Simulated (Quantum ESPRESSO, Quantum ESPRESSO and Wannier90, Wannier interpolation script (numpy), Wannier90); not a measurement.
**WC: Hall response under strain**

Aim: follow the Hall conductivities of WC as the cell is strained.

Method: PBE, plane waves, spinors with spin–orbit coupling; Wannier interpolation, in Quantum ESPRESSO and Wannier90.

### 1. The starting structure

Symmetry: P-6m2, No. 187, hexagonal system. Conventional cell: a = 2.907 Å, b = 2.907 Å, c = 2.837 Å, α = 90.00°, β = 90.00°, γ = 120.00°. W has 6 C at 2.20 Å nearest. C has 6 W at 2.20 Å nearest. Farther neighbours are not listed.

The cell is taken from the Crystallography Open Database. 

### 2. SCF on spinors, Quantum ESPRESSO

Without spin–orbit coupling the spin Hall conductivity of a non-magnetic crystal vanishes, so the run uses two-component states. It also sets the energy scale for the windows of the Wannier step.

Input file scf.in:

```
&control
  calculation = 'scf', prefix = 'w', outdir = './tmp', pseudo_dir = './pseudo'
/
&system
  ibrav = 0, nat = 2, ntyp = 2
  ecutwfc = 70
  occupations = 'smearing', smearing = 'fd', degauss = 0.003675
  nbnd = 37
  noncolin = .true., lspinorb = .true.
/
&electrons
  conv_thr = 1e-09, mixing_beta = 0.4, mixing_mode = 'plain', electron_maxstep = 100
/
CELL_PARAMETERS angstrom
 2.90650000 0.00000000 0.00000000
 -1.45325000 2.51710284 0.00000000
 0.00000000 0.00000000 2.83660000
ATOMIC_SPECIES
 W 1.0 W.upf
 C 1.0 C.upf
ATOMIC_POSITIONS crystal
 W 0.00000000 0.00000000 0.00000000
 C 0.66666667 0.33333333 0.50000000
K_POINTS automatic
 8 8 7 0 0 0
```

Run with:

```sh
$ OMP_NUM_THREADS=1 mpirun -n 4 pw.x -nk 4 -in scf.in > scf.out
```

What it wrote:

```text
[excerpt: banner, timings and solver notes left out]
Program PWSCF v.7.5 starts
     bravais-lattice index     =            0
     lattice parameter (alat)  =       5.4925  a.u.
     unit-cell volume          =     140.0445 (a.u.)^3
     number of atoms/cell      =            2
     number of atomic types    =            2
     number of electrons       =        18.00
     number of Kohn-Sham states=           37
[...]
Called by electrons:
     Called by c_bands:
     Called by *egterg:
     Called by h_psi:
                                        0.00s GPU  (     439 calls)
     General routines
     Parallel routines
=------------------------------------------------------------------------------=
   JOB DONE.
=------------------------------------------------------------------------------=
=------------------------------------------------------------------------------=
   JOB DONE.
=------------------------------------------------------------------------------=
[key lines of the parts left out:]
!    total energy              =    -164.06662933 Ry
the Fermi energy is    20.6655 ev
convergence has been achieved in   9 iterations
```

Elapsed: 17 s, on 4 MPI ranks of Arm Neoverse V1, shared host; 68 s of CPU time.

This step gave:

- Fermi energy: 20.67 eV

The run, held to time reversal, converged; its Fermi energy lies at 20.67 eV on this program's zero.

### 3. States on the Wannier mesh

This interface needs every point of a uniform mesh, without symmetry, and many empty states for the outer window.

Input file nscf.in:

```
&control
  calculation = 'nscf', prefix = 'w', outdir = './tmp', pseudo_dir = './pseudo', verbosity = 'low'
/
&system
  ibrav = 0, nat = 2, ntyp = 2
  ecutwfc = 70
  occupations = 'smearing', smearing = 'fd', degauss = 0.003675
  nbnd = 62
  noncolin = .true., lspinorb = .true.
  nosym = .true., noinv = .true.
/
&electrons
  conv_thr = 1e-09, mixing_beta = 0.4, mixing_mode = 'plain', electron_maxstep = 100, diago_full_acc = .true.
/
CELL_PARAMETERS angstrom
 2.90650000 0.00000000 0.00000000
 -1.45325000 2.51710284 0.00000000
 0.00000000 0.00000000 2.83660000
ATOMIC_SPECIES
 W 1.0 W.upf
 C 1.0 C.upf
ATOMIC_POSITIONS crystal
 W 0.00000000 0.00000000 0.00000000
 C 0.66666667 0.33333333 0.50000000
K_POINTS crystal
125
 0.0000000000 0.0000000000 0.0000000000 0.00800000
 0.0000000000 0.0000000000 0.2000000000 0.00800000
 0.0000000000 0.0000000000 0.4000000000 0.00800000
 ... (the rest of the uniform mesh)
```

Run with:

```sh
$ OMP_NUM_THREADS=1 mpirun -n 4 pw.x -nk 4 -in nscf.in > nscf.out
```

What it wrote:

```text
[excerpt: banner, timings and solver notes left out]
[banner, memory and clock lines left out]
     bravais-lattice index     =            0
     lattice parameter (alat)  =       5.4925  a.u.
     unit-cell volume          =     140.0445 (a.u.)^3
     number of atoms/cell      =            2
     number of atomic types    =            2
     number of electrons       =        18.00
     number of Kohn-Sham states=           62
     kinetic-energy cutoff     =      70.0000  Ry
     charge density cutoff     =     280.0000  Ry
[...]
Dense  grid:    11087 G-vectors     FFT dimensions: (  30,  30,  30)
     The potential is recalculated from file :
     ./tmp/w.save/charge-density
     Starting wfcs are   28 randomized atomic wfcs +   34 random wfcs
     Band Structure Calculation
     End of band structure calculation
     Number of k-points >= 100: set verbosity='high' to print the bands.
     the Fermi energy is    20.8016 ev
     (compare with:    20.6655 eV, computed in scf)
     XML data file, pseudopotentials, collected wavefunctions
                                        0.00s GPU  (    1431 calls)
                                        0.00s GPU  (    1431 calls)
```

Run time: 99 s. Hardware: 4 MPI ranks.

### 4. Overlaps, projections and spin matrices

Overlaps between neighbouring points give spreads and the position operator; the spin matrices serve the spin current.

Input file pw2wan.in:

```
&inputpp
  outdir = './tmp', prefix = 'w', seedname = 'w'
  write_mmn = .true., write_amn = .true., write_spn = .true., spn_formatted = .true.
/
```

Run with:

```sh
$ OMP_NUM_THREADS=1 mpirun -n 4 pw2wannier90.x -in pw2wan.in > pw2wannier90.out
```

What it wrote:

```text
[excerpt: banner, timings and solver notes left out]
[banner, memory and clock lines left out]
     Reading nscf_save data
     ./tmp/w.save/
     IMPORTANT: XC functional enforced from input :
     Exchange-correlation= PBE
                           (   1   4   3   4   0   0   0)
     Any further DFT definition will be discarded
     Please, verify this is what you really want
     Reading collected, re-writing distributed wavefunctions
      Spin CASE ( non-collinear )
  Wannier mode is: standalone
  -----------------
  *** Reading nnkp
  -----------------
[...]
0.000000    0.000000    0.000000  1  1  1    1.000000
[... cut ...]
  *** Compute  A projections
  Number of local k points =      125
  AMN calculated
  ---------------
  *** Compute  M
  ---------------
  Number of local k points =      125
  MMN calculated
  ------------------
  *** Compute  Spin
  ------------------
  Number of local k points =      125
  SPIN calculated
  *** Orbital terms are not computed
  *** SHC terms are not computed
  ----------------
  *** Write bands
  ----------------
  *** Plot info is not printed
  *** Parity info is not printed
  ------------
  *** Stop pp
  ------------
     Internal routines:
     Internal routines:
```

The job ended after 23 s (4 MPI ranks).

### 5. Wannier90

The subspace is chosen for smoothness across the zone with the frozen states kept; with no localisation steps the functions are the projections of the trial orbitals on that subspace.

Input file w.win:

```
num_wann = 26
num_bands = 54
exclude_bands = 1-8
dis_win_max = 64.59
dis_froz_max = 23.67
dis_num_iter = 100
dis_conv_tol = 1e-7
dis_mix_ratio = 0.8
num_iter = 0
conv_tol = 1e-6
conv_window = 4
num_print_cycles = 50
guiding_centres = true
spinors = true
spn_formatted = true
write_u_matrices = true
begin projections
f=0.000000,0.000000,0.000000:s;p;d
f=0.666667,0.333333,0.500000:s;p
end projections
begin unit_cell_cart
ang
 2.90650000 0.00000000 0.00000000
 -1.45325000 2.51710284 0.00000000
 0.00000000 0.00000000 2.83660000
end unit_cell_cart
begin atoms_frac
W 0.00000000 0.00000000 0.00000000
C 0.66666667 0.33333333 0.50000000
end atoms_frac
mp_grid = 5 5 5
begin kpoints
 0.0000000000 0.0000000000 0.0000000000
 0.0000000000 0.0000000000 0.2000000000
 0.0000000000 0.0000000000 0.4000000000
 ... (the rest of the uniform mesh)
end kpoints
```

Run with:

```sh
$ OMP_NUM_THREADS=1 mpirun -n 4 wannier90.x w > wannier90.out
```

What it wrote:

```text
[excerpt: banners, tables of k-points and intermediate centres left out]
                                    SYSTEM
                                    ------
                              Lattice Vectors (Ang)
                    a_1     2.906500   0.000000   0.000000
                    a_2    -1.453250   2.517103   0.000000
                    a_3     0.000000   0.000000   2.836600
                   Unit Cell Volume:      20.75245  (Ang^3)
                        Reciprocal-Space Vectors (Ang^-1)
                    b_1     2.161770   1.248099  -0.000000
[...]
|    Tag                                                Ncalls              |
 |---------------------------------------------------------------------------|
 |kmesh: get                                        :         1              |
 |overlap: read                                     :         1              |
 |dis: main                                         :         1              |
 |wann: main                                        :         1              |
 |plot: main                                        :         1              |
 *---------------------------------------------------------------------------*
 All done: wannier90 exiting
```

Wannier90's subspace iteration was stopped at its cap, which is common practice; the check of the interpolation is the first test of the model.

This step gave:

```
gauge-invariant spread : 18.57 Å²
diagonal spread        : 0.02152 Å²
off-diagonal spread    : 14.18 Å²
total spread           : 32.77 Å²
```

Interpolated by postw90 (geninterp) along a path through the zone, the model misses the run's bands near the Fermi energy by 20 meV r.m.s. (91 meV at most).

### 6. Berry-phase sums

The spin Berry curvature peaks sharply where spin–orbit coupling splits states near the Fermi energy, so the sum is repeated on finer meshes, and a temperature smooths the occupation step.

A script takes Wannier90's subspace and gauge as they are, with no iterations of its own, and reads the exact spin matrices. Pairs of states closer than 0.02 eV are damped in the spin and orbital sums (the key broadening serves the optics alone). Meshes are rounded to multiples of the Wannier mesh, and the results are averaged over the point group, which imposes its zeros and equalities. 

Input file berry.in:

```
seed = w
model = wannier90
reduce_mesh = true
fermi_energy = 20.66553
temperature = 300
threads = 4
electrons = 10
meshes = 25 25 25  55 55 55  80 80 80
outer_window = 5.9 64.59
frozen_window = 5.9 23.67
broadening = 0.2
plane = -0.5 -0.5 -0.0  1 0 0  0 1 0
plane_points = 61
node_window = 0.2
node_mesh = 14
```

Run with:

```sh
$ python berry.py berry.in
```

What it wrote:

```text
Wannier interpolation of Berry-phase quantities

 bands 54, functions 26, k-points 125 (5 5 5), neighbours 8
 states in the outer window: 46 to 53; frozen: 10 to 14
 subspace: Omega_I = 18.5738 A^2 [...]; least singular value of the projections 5.22e-02; [...]; share on the trial orbitals 0.9760
 total spread 32.7724 A^2
   n      centre (A)                     spread (A^2)
   1    0.0000    0.0000    0.0000     2.0146
   2    0.0000    0.0000    0.0000     2.0146
   3    0.0000    0.0000    0.0000     2.2041
   4    0.0000    0.0000    0.0000     2.2041
   5    0.0000   -0.0136    0.0000     2.1198
   6    0.0000   -0.0136    0.0000     2.1198
[...]
sums are averaged over 24 operations of the point group (12 with time reversal)
 Fermi level of the model for 10 electrons at 300 K: 20.5901 eV (-75 meV from the typed one)
 model ready after 4 s

 anomalous Hall conductivity at the Fermi level (S/cm)
   mesh            T = 0: yz          zx          xy    |  T: yz          zx          xy       seconds   points summed
   25   25   25          0.0         0.0         0.0  |         0.0         0.0         0.0       5.5     15625
   55   55   55          0.0         0.0         0.0  |         0.0         0.0         0.0       4.2     12000
   80   80   80          0.0         0.0         0.0  |         0.0         0.0         0.0      11.6     33750
 mesh 25 25 25: spin Hall z:xy x:yz y:zx    -120.7    -106.4      33.5; orbital    3352.1    2452.6    2454.9; Nernst   0.000   0.000   0.000
 mesh 55 55 55: spin Hall z:xy x:yz y:zx    -129.7    -149.1      78.6; orbital    3362.3    2457.8    2440.3; Nernst   0.000   0.000   0.000
 mesh 80 80 80: spin Hall z:xy x:yz y:zx    -134.6    -141.2      59.9; orbital    3358.2    2456.8    2438.7; Nernst   0.000   0.000   0.000
 largest part removed by the averaging on the shifted mesh 25 25 25 (noise of model and mesh): ahc 12, shc 44, ohc 12

 at the Fermi level, T = 300 K: states below 10.000, density of states 0.285 /eV a cell
[...]
plasma energies xx yy zz (eV):    2.981    2.981    2.990
[...]
spin Hall conductivity ((hbar/e) S/cm); rows current, columns field
   x         0.0        0.0        0.0
             0.0        0.0     -141.2
             0.0      -59.9        0.0
   y         0.0        0.0      141.2
             0.0        0.0        0.0
            59.9        0.0        0.0
   z         0.0     -134.6        0.0
           134.6        0.0        0.0
             0.0        0.0        0.0
 orbital (atom-centred) Hall conductivity ((hbar/e) S/cm); rows current, columns field
   x         0.0        0.0        0.0
             0.0        0.0     2456.8
             0.0    -2438.7        0.0
   y         0.0        0.0    -2456.8
             0.0        0.0        0.0
          2438.7        0.0        0.0
   z         0.0     3358.2        0.0
         -3358.2        0.0        0.0
             0.0        0.0        0.0
[...]
curvature map on 61 x 61 points: largest |Omega| x y z (A^2)        0.0        0.0        8.2

 touching points of neighbouring bands within 0.2 eV: 9 found (1 s; the search isn't exhaustive)
    k (fractional)              lower band  E-EF (eV)  Chern number
   0.0003  -0.0002  -0.0007        9       0.005 line or unresolved
   0.0000   0.0000  -0.3369       10      -0.054 line or unresolved
   0.0000   0.0000   0.3312       10      -0.027 line or unresolved
  -0.1308   0.1308   0.5000       11       0.072 line or unresolved
   0.1308  -0.1308   0.5000       11       0.072 line or unresolved
   0.4626   0.0000  -0.5000        9       0.158 line or unresolved
   0.0000   0.4626   0.5000        9       0.158 line or unresolved
  -0.3333  -0.3333  -0.0514        9       0.033       -1
   0.3333   0.3333  -0.0514        9       0.034       +1

 done after 30 s
```

Run time: 31 s. Hardware: 4 threads; peak memory 0.33 GiB; 1.7 min of CPU time.

Counting electrons on the dense mesh moves the Fermi energy by -75 meV from the typed one; the mesh and smearing of the self-consistent run and the miss of the model all enter. All sums of the script use the moved value.

The model follows the run's bands within 1.5 eV of the Fermi energy to 20 meV r.m.s. and 91 meV at worst, inside the 50 and 400 meV that were set as limits.

On the meshes from coarse to fine the spin Hall component z:xy at 300 K reads -121, -130 and -135 (hbar/e) S/cm. The last step changes it by about 4 %.

T = 300 K, mesh [80, 80, 80]. Spin Hall conductivity against shift of the Fermi energy, zero at the neutral filling; values in (hbar/e) S/cm:

```csv
shift of the Fermi energy (eV),z:xy,x:yz,y:zx
-1.50,-264,154,-290
-1.40,-249,82.9,-110
-1.35,-246,60.7,-44.3
-1.25,-253,-20.9,74.2
-1.20,-266,-57.4,82
-1.10,-308,-121,139
-1.00,-384,-162,145
-0.95,-447,-176,127
-0.85,-608,-203,126
-0.75,-687,-253,107
-0.70,-706,-292,97.8
-0.60,-700,-353,82.3
-0.55,-693,-363,62.2
-0.45,-695,-344,31.9
-0.35,-691,-307,22.7
-0.30,-655,-278,30.5
-0.20,-425,-184,107
-0.10,-249,-145,135
-0.05,-186,-143,103
0.00,-135,-141,59.9
0.05,-88.3,-140,25.3
0.10,-51.1,-139,-10.3
0.20,14.7,-127,-83.6
0.30,70.2,-106,-125
0.35,96.1,-105,-145
0.45,145,-112,-148
0.55,179,-114,-111
0.60,172,-123,-74
0.70,153,-5,-26.4
0.75,136,23.8,-13
0.85,99.1,12.2,9.6
0.95,83.9,54.8,65.9
1.00,101,67.5,75.7
1.10,135,103,156
1.20,154,130,134
1.25,168,138,112
1.35,177,173,152
1.40,183,188,141
1.50,205,216,91.2
```

### 7. The state with spin–orbit coupling, Quantum ESPRESSO

The cell is changed (volume strain -0.080, counted from the unstrained cell), and the chain is run anew.

The cell differs from the one that the last finished run ended in (a 2.906 → 2.827 Å, b 2.907 → 2.827 Å, c 2.837 → 2.759 Å).

Edit scf.in of step 2 so:

```diff
@@ -14,5 +14,5 @@
 CELL_PARAMETERS angstrom
- 2.90650000 0.00000000 0.00000000
- -1.45325000 2.51710284 0.00000000
- 0.00000000 0.00000000 2.83660000
+ 2.82682942 0.00000000 0.00000000
+ -1.41341471 2.44810609 0.00000000
+ 0.00000000 0.00000000 2.75884546
 ATOMIC_SPECIES
@@ -24,2 +24,2 @@
 K_POINTS automatic
- 8 8 7 0 0 0
+ 9 9 8 0 0 0
```

Run with:

```sh
$ OMP_NUM_THREADS=1 mpirun -n 4 pw.x -nk 4 -in scf.in > scf.out
```

What it wrote:

```text
[excerpt: banner, timings and solver notes left out]
[banner, memory and clock lines left out]
     bravais-lattice index     =            0
     lattice parameter (alat)  =       5.3419  a.u.
     unit-cell volume          =     128.8409 (a.u.)^3
     number of atoms/cell      =            2
     number of atomic types    =            2
     number of electrons       =        18.00
     number of Kohn-Sham states=           37
[...]
The total energy is F=E-TS. E is the sum of the following terms:
     one-electron contribution =      -6.87380424 Ry
     hartree contribution      =      16.37151211 Ry
     xc contribution           =     -37.80121581 Ry
     ewald contribution        =    -135.74353855 Ry
     convergence has been achieved in   8 iterations
     XML data file, charge density, pseudopotentials, collected wavefunctions
                                        0.00s GPU  (     616 calls)
                                        0.00s GPU  (     616 calls)
[key lines of the parts left out:]
!    total energy              =    -164.04731202 Ry
the Fermi energy is    22.6478 ev
```

Elapsed: 21 s, on 4 MPI ranks; 82 s of CPU time.

Read from the output:

| Quantity | Value |
| --- | --- |
| Fermi energy | 22.65 eV |

The run, held to time reversal, converged; its Fermi energy lies at 22.65 eV on this program's zero.

### 8. Wannier90

Wannier90 is run for this member, with no localisation steps.

Edit w.win of step 5 so:

```diff
@@ -3,4 +3,4 @@
 exclude_bands = 1-8
-dis_win_max = 64.59
-dis_froz_max = 23.67
+dis_win_max = 67.11
+dis_froz_max = 25.65
 dis_num_iter = 100
@@ -22,5 +22,5 @@
 ang
- 2.90650000 0.00000000 0.00000000
- -1.45325000 2.51710284 0.00000000
- 0.00000000 0.00000000 2.83660000
+ 2.82682942 0.00000000 0.00000000
+ -1.41341471 2.44810609 0.00000000
+ 0.00000000 0.00000000 2.75884546
 end unit_cell_cart
@@ -30,3 +30,3 @@
 end atoms_frac
-mp_grid = 5 5 5
+mp_grid = 6 6 5
 begin kpoints
```

Run with:

```sh
$ OMP_NUM_THREADS=1 mpirun -n 4 wannier90.x w > wannier90.out
```

What it wrote:

```text
[excerpt: banners, tables of k-points and intermediate centres left out]
                                    SYSTEM
                                    ------
                              Lattice Vectors (Ang)
                    a_1     2.826829   0.000000   0.000000
                    a_2    -1.413415   2.448106   0.000000
                    a_3     0.000000   0.000000   2.758845
                   Unit Cell Volume:      19.09225  (Ang^3)
                        Reciprocal-Space Vectors (Ang^-1)
                    b_1     2.222697   1.283275  -0.000000
[...]
|    Tag                                                Ncalls              |
 |---------------------------------------------------------------------------|
 |kmesh: get                                        :         1              |
 |overlap: read                                     :         1              |
 |dis: main                                         :         1              |
 |wann: main                                        :         1              |
 |plot: main                                        :         1              |
 *---------------------------------------------------------------------------*
 All done: wannier90 exiting
```

Wannier90's subspace iteration was stopped at its cap, which is common practice; the check of the interpolation is the first test of the model.

Read from the output:

* gauge-invariant spread: 18.91 Å²
* diagonal spread: 0.03197 Å²
* off-diagonal spread: 14.41 Å²
* total spread: 33.35 Å²

Interpolated by postw90 (geninterp) along a path through the zone, the model misses the run's bands near the Fermi energy by 15 meV r.m.s. (70 meV at most).

(Part 1 of 2 ends here.)

[Logs and program files are shortened in this print: banners, set-up blocks, solver, clock and traceback lines can be left out without a mark of their own.]

[Logs are printed without paths, hosts, clocks, repeated set-up lines and the standing remarks that a program may print on its own settings, such as how far it seeks lower states.]

[Hosts, paths, dates, database ids (printed as entryN), source tags and the programs' standing remarks are cut or masked in the printed files.]

[Where a cell is said to come from a database of computed structures, the database is the Materials Project.]

[Lattice constants of own cells that a recipe calls measured were typed without a cited source.]
